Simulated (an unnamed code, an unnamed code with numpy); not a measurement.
## SnO2: Seebeck coefficient, 300 K against p-type doping, fitted and tested on a withheld row

System: SnO2, 4 Sn and 8 O in the cell, space group Pa-3. Cell as run: a = 5.111, b = 5.111, c = 5.111 Å, angles 90.0, 90.0, 90.0°, 12 atoms. From the study “Carriers in SnO2”.

Method: DFT PBEsol, scalar-relativistic, plane waves, PAW; PAW set soft_1 (unnamed code). Settings shared by all rows: cutoff 600 eV. Semilocal functionals usually give gaps that are too small, and light masses that are too light along with them. Spin–orbit coupling is left out, which can shift and split bands of the heavier elements.

Boltzmann transport in rigid bands with a constant relaxation time, without phonon drag. Mean of the diagonal.

Computed values, one withheld:

| p-type doping (cm⁻³) | Seebeck coefficient, 300 K (μV/K) |
| --- | --- |
| 1.000e17 | 1010.8 |
| 1.000e18 | 812.4 |
| 3.000e18 | 717.7 |
| 1.000e19 | ? |
| 3.000e19 | 519.4 |
| 1.000e20 | 415.8 |
| 3.000e20 | 321.5 |
| 1.000e21 | 219.2 |

Choose a law, fit it, and give the withheld Seebeck coefficient, 300 K (p-type doping = 1.000e19 cm⁻³).

**Law.** For a non-degenerate semiconductor the Seebeck coefficient moves by (k/e) ln 10 = 198 μV/K for each decade of carriers, a straight line in log10 n. Only rows with |S| over 200 μV/K (a picked bound, near the onset of degeneracy) and past any maximum of |S| are used. In symbols, S = c0 + c1 log10 n, with Seebeck coefficient, 300 K in μV/K.

**Fit.** Least squares on 7 rows: the means are 19.2044 for log10 n and 573.829 for the value; the sums about the means are Sxx = 12.39 and Sxy = -2453.7. So c1 = Sxy/Sxx = -198.038 and c0 = 573.829 − c1 × 19.2044 = 4377.03.

| p-type doping (cm⁻³) | log10 n | computed | fit | computed − fit |
| --- | --- | --- | --- | --- |
| 1.000e17 | 17 | 1010.8 | 1010.38 | 0.42 |
| 1.000e18 | 18 | 812.4 | 812.35 | 0.05 |
| 3.000e18 | 18.477 | 717.7 | 717.88 | -0.18 |
| 3.000e19 | 19.477 | 519.4 | 519.84 | -0.44 |
| 1.000e20 | 20 | 415.8 | 416.27 | -0.47 |
| 3.000e20 | 20.477 | 321.5 | 321.81 | -0.31 |
| 1.000e21 | 21 | 219.2 | 218.23 | 0.97 |

The slope is -198 μV/K a decade, 100 % of the non-degenerate 198.

**Prediction.** At p-type doping = 1.000e19 cm⁻³, log10 n = 19, so the law predicts 614.31 μV/K. The computed value is 614.0 μV/K, 0.31 below the prediction (0.1 % of it). The row lies between fitted rows, so this is an interpolation. The miss is smaller than the rms residual of the fit, 0.49.

Wall times in the study that this comes from, which may hold more runs than are used here (unnamed code, PBEsol, SnO2, 12 atoms, cutoff 600 eV), all on 8 threads of Arm Neoverse V1, shared host:

| run | k-mesh | dense mesh | runs | wall time |
| --- | --- | --- | --- | --- |
| SCF | 4×4×4 | – | 1 | 2.6 s |
| cell relaxation | 6×6×6 | – | 2 | 13 to 17 s each |
| SCF, dense-mesh levels and bands, from a saved state | 6×6×6 | 8×8×8 | 1 | 13 s |
| SCF and states at listed k-points, from a saved state | 6×6×6 | – | 3 | 7 to 18 s each |

Each time is that of one step. Some steps read the files of earlier runs, which need not all be listed here.

[Hosts, paths, dates, database ids (printed as entryN), source tags and the programs' standing remarks are cut or masked in the printed files.]
